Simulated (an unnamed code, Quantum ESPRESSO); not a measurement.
**KCl (Sylvite): what goes wrong in a phonon run**

Aim: a sound run on KCl (Sylvite), then inputs with one fault each.

Main program and level: Quantum ESPRESSO 7.5; DFT PBE, scalar-relativistic, plane waves, PseudoDojo norm-conserving pseudopotentials.

## Step 1: The structure

It takes space group Fm-3m (No. 225, cubic). The conventional cell has a = 6.380 Å, b = 6.380 Å, c = 6.380 Å, α = 90.00°, β = 90.00°, γ = 90.00°. Nearest to K lie 6 Cl at 3.19 Å. Cl has 6 K at 3.19 Å nearest. Farther neighbours and most contacts between anions are not listed.

Structure file:

```cif
data_structure
_symmetry_space_group_name_H-M 'Fm-3m'
_symmetry_Int_Tables_number 225
_cell_length_a 6.3800
_cell_length_b 6.3800
_cell_length_c 6.3800
_cell_angle_alpha 90.000
_cell_angle_beta 90.000
_cell_angle_gamma 90.000
_cell_volume 259.70
loop_
_atom_site_label
_atom_site_type_symbol
_atom_site_symmetry_multiplicity
_atom_site_Wyckoff_symbol
_atom_site_fract_x
_atom_site_fract_y
_atom_site_fract_z
_atom_site_occupancy
K1 K 4 a 0.00000 0.00000 0.00000 1
Cl1 Cl 4 b 0.00000 0.50000 0.00000 1
```

## Step 2: Self-consistent run for the response

The response is built on this ground state, so it is converged far tighter than an energy would need. With a gap, occupations are fixed, which also allows the response to an electric field.

Input file scf.in:

```
 &control
    calculation='scf',
    prefix='x',
    outdir='./tmp',
    pseudo_dir='./pseudo',
    tprnfor=.true.,
    tstress=.true.,
 /
 &system
    ibrav=2,
    celldm(1)=12.05648313,
    nat=2,
    ntyp=2,
    ecutwfc=74.0,
    occupations='fixed',
    nbnd=10,
 /
 &electrons
    conv_thr=1.0d-12,
    mixing_beta=0.7,
    electron_maxstep=100,
 /
ATOMIC_SPECIES
 K      39.0983  K.upf
 Cl     35.4500  Cl.upf
ATOMIC_POSITIONS crystal
 K      0.000000000   0.000000000   0.000000000
 Cl     0.500000000   0.500000000   0.500000000
K_POINTS automatic
 6 6 6 0 0 0
```

The run is started by

```
$ OMP_NUM_THREADS=1 mpirun -n 2 pw.x -nk 2 -in scf.in > scf.out
```

What it wrote:

```text
[banners, grids, parts of the stress and lines that vanish by symmetry left out]
Program PWSCF v.7.5
     bravais-lattice index     =            2
     lattice parameter (alat)  =      12.0565  a.u.
[...]
kinetic-energy cutoff     =      74.0000  Ry
     charge density cutoff     =     296.0000  Ry
     scf convergence threshold =      1.0E-12
[...]
Exchange-correlation= PBE
                           (   1   4   3   4   0   0   0)
[...]
48 Sym. Ops., with inversion, found
[...]
number of k points=    16
[...]
End of self-consistent calculation
[...]
highest occupied, lowest unoccupied level (ev):     0.6349    5.6851
!    total energy              =     -93.19731329 Ry
[...]
convergence has been achieved in  11 iterations
[...]
atom    1 type  1   force =     0.00000000    0.00000000    0.00000000
     atom    2 type  2   force =     0.00000000    0.00000000    0.00000000
     Total force =     0.000000     Total SCF correction =     0.000000
[...]
total   stress  (Ry/bohr**3)                   (kbar)     P=       -0.01
[...]
XML data file, charge density, pseudopotentials, collected wavefunctions

   JOB DONE.
```

Wall time 8.2 s (2 MPI ranks of Intel Xeon Platinum 8488C (Sapphire Rapids), shared host).

This step gave:

```
volume per atom   : 32.46 Å³
pressure          : -0.001 GPa
gap on the k-mesh : 5.050 eV
```

The cell stands at -0.001 GPa, close enough for phonons.

## Step 3: Linear response on the mesh

Linear response treats each wavevector in the unit cell, with no supercell; the 2×2×2 mesh fixes the range of the force constants to be had.

Input file ph.in:

```
phonons
 &inputph
    prefix='x',
    outdir='./tmp',
    fildyn='x.dyn',
    tr2_ph=1.0d-18,
    epsil=.true.,
    ldisp=.true.,
    nq1=2,
    nq2=2,
    nq3=2,
 /
```

The run is started by

```
$ OMP_NUM_THREADS=1 mpirun -n 2 ph.x -nk 2 -in ph.in > ph.out
```

What it wrote:

```text
[banners, grids, parts of the stress and lines that vanish by symmetry left out]
[banner, memory and clock lines left out]
Program PHONON v.7.5

     ./tmp/x.save/

     IMPORTANT: XC functional enforced from input :
     Exchange-correlation= PBE
                           (   1   4   3   4   0   0   0)
     Any further DFT definition will be discarded
     Please, verify this is what you really want

     G-vector sticks info

     Reading collected, re-writing distributed wavefunctions in ./tmp/

     Dynamical matrices for ( 2, 2, 2)  uniform grid of q-points
     (   3 q-points):
       N         xq(1)         xq(2)         xq(3)
       1   0.000000000   0.000000000   0.000000000
       2   0.500000000  -0.500000000   0.500000000
       3   0.000000000  -1.000000000   0.000000000

     Number and degeneracy of irreps per q-point
       N         xq(1)         xq(2)         xq(3)   N irreps
       1   0.000000000   0.000000000   0.000000000       2
        3   3
       2   0.500000000  -0.500000000   0.500000000       4
        1   2   1   2
       3   0.000000000  -1.000000000   0.000000000       4
        1   1   2   2

     Calculation of q =    0.0000000   0.0000000   0.0000000

     phonons

     bravais-lattice index     =            2
     lattice parameter (alat)  =      12.0565  a.u.
     unit-cell volume          =     438.1289 (a.u.)^3
     number of atoms/cell      =            2
     number of atomic types    =            2
     kinetic-energy cut-off    =      74.0000  Ry
     charge density cut-off    =     296.0000  Ry
     convergence threshold     =      1.0E-18
     beta                      =       0.7000
     number of iterations used =            4
     Exchange-correlation= PBE
                           (   1   4   3   4   0   0   0)

     celldm(1)=   12.05648  celldm(2)=    0.00000  celldm(3)=    0.00000
     celldm(4)=    0.00000  celldm(5)=    0.00000  celldm(6)=    0.00000

     crystal axes: (cart. coord. in units of alat)
               a(1) = ( -0.5000  0.0000  0.5000 )
               a(2) = (  0.0000  0.5000  0.5000 )
               a(3) = ( -0.5000  0.5000  0.0000 )

     reciprocal axes: (cart. coord. in units 2 pi/alat)
               b(1) = ( -1.0000 -1.0000  1.0000 )
               b(2) = (  1.0000  1.0000  1.0000 )
               b(3) = ( -1.0000  1.0000 -1.0000 )

     Atoms inside the unit cell:

     Cartesian axes

     site n.  atom      mass           positions (alat units)
        1  K      39.0983   tau(    1) = (    0.00000    0.00000    0.00000  )
        2  Cl     35.4500   tau(    2) = (   -0.50000    0.50000    0.50000  )

     Computing dynamical matrix for
                    q = (   0.0000000   0.0000000   0.0000000 )

     49 Sym.Ops. (with q -> -q+G )

     G cutoff = 1089.8664  (  37509 G-vectors)     FFT grid: ( 48, 48, 48)
     number of k points=    16

     PseudoPot. # 1 for K  read from file:
     ./pseudo/K.upf
     Pseudo is Norm-conserving + core correction, Zval =  9.0

     PseudoPot. # 2 for Cl read from file:
     ./pseudo/Cl.upf
     Pseudo is Norm-conserving + core correction, Zval =  7.0

     Mode symmetry, O_h (m-3m)  point group:

     Electric field:
     Dielectric constant
     Born effective charges in two ways

     Atomic displacements:
     There are    2 irreducible representations

     Representation     1      3 modes -  To be done

     Representation     2      3 modes -  To be done

     Alpha used in Ewald sum =   2.8000

     Electric Fields Calculation

      iter #   1   av.it.:   6.1
      thresh= 1.000E-02 alpha_mix =  0.700 |ddv_scf|^2 =  4.912E-08

      [... iterations left out ...]
      iter #   8   av.it.:  11.4
      thresh= 1.301E-09 alpha_mix =  0.700 |ddv_scf|^2 =  7.577E-19

     End of electric fields calculation

          Dielectric constant in cartesian axis

          (       2.284456478      -0.000000000      -0.000000000 )
          (      -0.000000000       2.284456478       0.000000000 )
          (      -0.000000000       0.000000000       2.284456478 )

          Effective charges (d Force / dE) in cartesian axis without acoustic sum rule applied (asr)

           atom    1  K     Mean Z*:        1.12957
      Ex  (        1.12957        0.00000        0.00000 )
      Ey  (       -0.00000        1.12957        0.00000 )
      Ez  (        0.00000        0.00000        1.12957 )
           atom    2  Cl    Mean Z*:       -1.13080
      Ex  (       -1.13080        0.00000        0.00000 )
      Ey  (        0.00000       -1.13080        0.00000 )
      Ez  (        0.00000        0.00000       -1.13080 )

          Effective charges Sum: Mean:       -0.00124
             -0.00124       -0.00000        0.00000
              0.00000       -0.00124        0.00000
              0.00000        0.00000       -0.00124

          Effective charges (d Force / dE) in cartesian axis with asr applied:
           atom    1  K     Mean Z*:        1.13018
      E*x (        1.13018        0.00000       -0.00000 )
      E*y (       -0.00000        1.13018        0.00000 )
      E*z (       -0.00000        0.00000        1.13018 )
           atom    2  Cl    Mean Z*:       -1.13018
      E*x (       -1.13018        0.00000        0.00000 )
      E*y (        0.00000       -1.13018        0.00000 )
      E*z (        0.00000       -0.00000       -1.13018 )

     Representation #   1 modes #   1   2   3

     Self-consistent Calculation

      iter #   1   av.it.:   6.0
      thresh= 1.000E-02 alpha_mix =  0.700 |ddv_scf|^2 =  1.831E-07

      [... iterations left out ...]
      iter #   8   av.it.:  11.8
      thresh= 1.198E-09 alpha_mix =  0.700 |ddv_scf|^2 =  7.067E-19

     End of self-consistent calculation

     Convergence has been achieved

     Representation #   2 modes #   4   5   6

     Self-consistent Calculation

      iter #   1   av.it.:   6.9
      thresh= 1.000E-02 alpha_mix =  0.700 |ddv_scf|^2 =  3.865E-07

      [... iterations left out ...]
      iter #   9   av.it.:  11.8
      thresh= 1.170E-10 alpha_mix =  0.700 |ddv_scf|^2 =  1.138E-19

     End of self-consistent calculation

     Convergence has been achieved

     Number of q in the star =    1
     List of q in the star:
          1   0.000000000   0.000000000   0.000000000

          Dielectric constant in cartesian axis

          (       2.284456478      -0.000000000      -0.000000000 )
          (      -0.000000000       2.284456478       0.000000000 )
          (      -0.000000000       0.000000000       2.284456478 )

          Effective charges (d Force / dE) in cartesian axis without acoustic sum rule applied (asr)

           atom    1  K     Mean Z*:        1.12957
      Ex  (        1.12957        0.00000        0.00000 )
      Ey  (       -0.00000        1.12957        0.00000 )
      Ez  (        0.00000        0.00000        1.12957 )
           atom    2  Cl    Mean Z*:       -1.13080
      Ex  (       -1.13080        0.00000        0.00000 )
      Ey  (        0.00000       -1.13080        0.00000 )
      Ez  (        0.00000        0.00000       -1.13080 )

          Effective charges Sum: Mean:       -0.00124
             -0.00124       -0.00000        0.00000
              0.00000       -0.00124        0.00000
              0.00000        0.00000       -0.00124

          Effective charges (d Force / dE) in cartesian axis with asr applied:
           atom    1  K     Mean Z*:        1.13018
      E*x (        1.13018        0.00000       -0.00000 )
      E*y (       -0.00000        1.13018        0.00000 )
      E*z (       -0.00000        0.00000        1.13018 )
           atom    2  Cl    Mean Z*:       -1.13018
      E*x (       -1.13018        0.00000        0.00000 )
      E*y (        0.00000       -1.13018        0.00000 )
      E*z (        0.00000       -0.00000       -1.13018 )

          Effective charges (d P / du) in cartesian axis

           atom      1K
      Px  (        1.12960       -0.00000       -0.00000 )
      Py  (       -0.00000        1.12960        0.00000 )
      Pz  (       -0.00000        0.00000        1.12960 )
           atom      2Cl
      Px  (       -1.13082       -0.00000       -0.00000 )
      Py  (       -0.00000       -1.13082        0.00000 )
      Pz  (       -0.00000        0.00000       -1.13082 )

     Diagonalizing the dynamical matrix

     q = (    0.000000000   0.000000000   0.000000000 )

 **************************************************************************
     freq (    1) =      -0.065145 [THz] =      -2.172995 [cm-1]
     freq (    2) =      -0.065145 [THz] =      -2.172995 [cm-1]
     freq (    3) =      -0.065145 [THz] =      -2.172995 [cm-1]
     freq (    4) =       3.763366 [THz] =     125.532361 [cm-1]
     freq (    5) =       3.763366 [THz] =     125.532361 [cm-1]
     freq (    6) =       3.763366 [THz] =     125.532361 [cm-1]
 **************************************************************************

     Mode symmetry, O_h (m-3m)  point group:

     freq (   1-   3) =         -2.2  [cm-1]   --> T_1u G_15  G_4- I
     freq (   4-   6) =        125.5  [cm-1]   --> T_1u G_15  G_4- I

     Calculation of q =    0.5000000  -0.5000000   0.5000000
     [... set-up and bands at k+q left out ...]

     Mode symmetry, D_3d (-3m)  point group:

     Atomic displacements:
     There are    4 irreducible representations

     Representation     1      1 modes -  To be done

     Representation     2      2 modes -  To be done

     Representation     3      1 modes -  To be done

     Representation     4      2 modes -  To be done

     Message from routine init_vloc:
     Interpolation table for Vloc re-allocated

     Alpha used in Ewald sum =   2.8000

     Representation #   1 mode #   1

     Self-consistent Calculation

      iter #   1   av.it.:   6.3
      thresh= 1.000E-02 alpha_mix =  0.700 |ddv_scf|^2 =  2.071E-05

      [... iterations left out ...]
      iter #  10   av.it.:   9.8
      thresh= 2.029E-10 alpha_mix =  0.700 |ddv_scf|^2 =  1.344E-19

     End of self-consistent calculation

     Convergence has been achieved

     Representation #   2 modes #   2   3

     Self-consistent Calculation

[...]
[... iterations left out ...]
[...]
End of self-consistent calculation

     Convergence has been achieved

     Representation #   3 mode #   4

     Self-consistent Calculation

[...]
[... iterations left out ...]
[...]
End of self-consistent calculation

     Convergence has been achieved

     Representation #   4 modes #   5   6

     Self-consistent Calculation

[...]
[... iterations left out ...]
[...]
End of self-consistent calculation

     Convergence has been achieved

     Number of q in the star =    4
     List of q in the star:
          1   0.500000000  -0.500000000   0.500000000
          2   0.500000000   0.500000000  -0.500000000
          3  -0.500000000  -0.500000000  -0.500000000
          4   0.500000000  -0.500000000  -0.500000000

     Diagonalizing the dynamical matrix

     q = (    0.500000000  -0.500000000   0.500000000 )

 **************************************************************************
     freq (    1) =       2.748325 [THz] =      91.674270 [cm-1]
     freq (    2) =       2.748325 [THz] =      91.674270 [cm-1]
     freq (    3) =       2.996428 [THz] =      99.950095 [cm-1]
     freq (    4) =       2.996428 [THz] =      99.950095 [cm-1]
     freq (    5) =       4.293816 [THz] =     143.226292 [cm-1]
     freq (    6) =       4.389431 [THz] =     146.415665 [cm-1]
 **************************************************************************

     Mode symmetry, D_3d (-3m)  point group:

     freq (   1-   2) =         91.7  [cm-1]   --> E_u  L_3'
     freq (   3-   4) =        100.0  [cm-1]   --> E_g  L_3
     freq (   5-   5) =        143.2  [cm-1]   --> A_1g L_1
     freq (   6-   6) =        146.4  [cm-1]   --> A_2u L_2'

     Calculation of q =    0.0000000  -1.0000000   0.0000000
     [... set-up and bands at k+q left out ...]

     Mode symmetry, D_4h(4/mmm) point group:

     Atomic displacements:
     There are    4 irreducible representations

     Representation     1      1 modes -  To be done

     Representation     2      1 modes -  To be done

     Representation     3      2 modes -  To be done

     Representation     4      2 modes -  To be done

     Alpha used in Ewald sum =   2.8000

     Representation #   1 mode #   1

     Self-consistent Calculation

[...]
[... iterations left out ...]
[...]
End of self-consistent calculation

     Convergence has been achieved

     Representation #   2 mode #   2

     Self-consistent Calculation

[...]
[... iterations left out ...]
[...]
End of self-consistent calculation

     Convergence has been achieved

     Representation #   3 modes #   3   4

     Self-consistent Calculation

      iter #   1   av.it.:   6.1
      thresh= 1.000E-02 alpha_mix =  0.700 |ddv_scf|^2 =  7.286E-07

      [... iterations left out ...]
      iter #   9   av.it.:  11.3
      thresh= 1.814E-10 alpha_mix =  0.700 |ddv_scf|^2 =  1.334E-19

     End of self-consistent calculation

     Convergence has been achieved

     Representation #   4 modes #   5   6

     Self-consistent Calculation

      iter #   1   av.it.:   7.0
      thresh= 1.000E-02 alpha_mix =  0.700 |ddv_scf|^2 =  1.370E-06

      [... iterations left out ...]
      iter #   9   av.it.:  10.9
      thresh= 2.783E-10 alpha_mix =  0.700 |ddv_scf|^2 =  5.887E-19

     End of self-consistent calculation

     Convergence has been achieved

     Number of q in the star =    3
     List of q in the star:
          1   0.000000000  -1.000000000   0.000000000
          2  -1.000000000   0.000000000   0.000000000
          3   0.000000000   0.000000000   1.000000000

     Diagonalizing the dynamical matrix

     q = (    0.000000000  -1.000000000   0.000000000 )

 **************************************************************************
     freq (    1) =       1.786354 [THz] =      59.586364 [cm-1]
     freq (    2) =       1.786354 [THz] =      59.586364 [cm-1]
     freq (    3) =       3.208486 [THz] =     107.023558 [cm-1]
     freq (    4) =       3.888335 [THz] =     129.700884 [cm-1]
     freq (    5) =       3.888335 [THz] =     129.700884 [cm-1]
     freq (    6) =       4.079709 [THz] =     136.084441 [cm-1]
 **************************************************************************

     Mode symmetry, D_4h(4/mmm) point group:

     freq (   1-   2) =         59.6  [cm-1]   --> E_u  X_5' M_5'
     freq (   3-   3) =        107.0  [cm-1]   --> A_2u X_4' M_4'
     freq (   4-   5) =        129.7  [cm-1]   --> E_u  X_5' M_5'
     freq (   6-   6) =        136.1  [cm-1]   --> A_2u X_4' M_4'
```

The job ended after 6.9 min (2 MPI ranks).

Numbers from this step:

```
miss of the charge sum rule                                        : 0.001230 e
largest acoustic frequency at the zone centre before the sum rule  : -2.17 cm⁻¹
highest optical zone-centre mode (no LO-TO term)                   : 125.5 cm⁻¹
lowest optical zone-centre mode                                    : 125.5 cm⁻¹
mean high-frequency dielectric constant                            : 2.284
largest Born charge in size (third of the trace)                   : 1.131 e
lowest mode on the q mesh (acoustic ones at the zone centre apart) : 59.59 cm⁻¹
```

[end of part 1 of 2]

[Host names and launcher messages were left out of these logs when they were recorded.]

[Logs are printed without paths, hosts, clocks, repeated set-up lines and the standing remarks that a program may print on its own settings, such as how far it seeks lower states.]

[Hosts, paths, dates, database ids (printed as entryN), source tags and the programs' standing remarks are cut or masked in the printed files.]
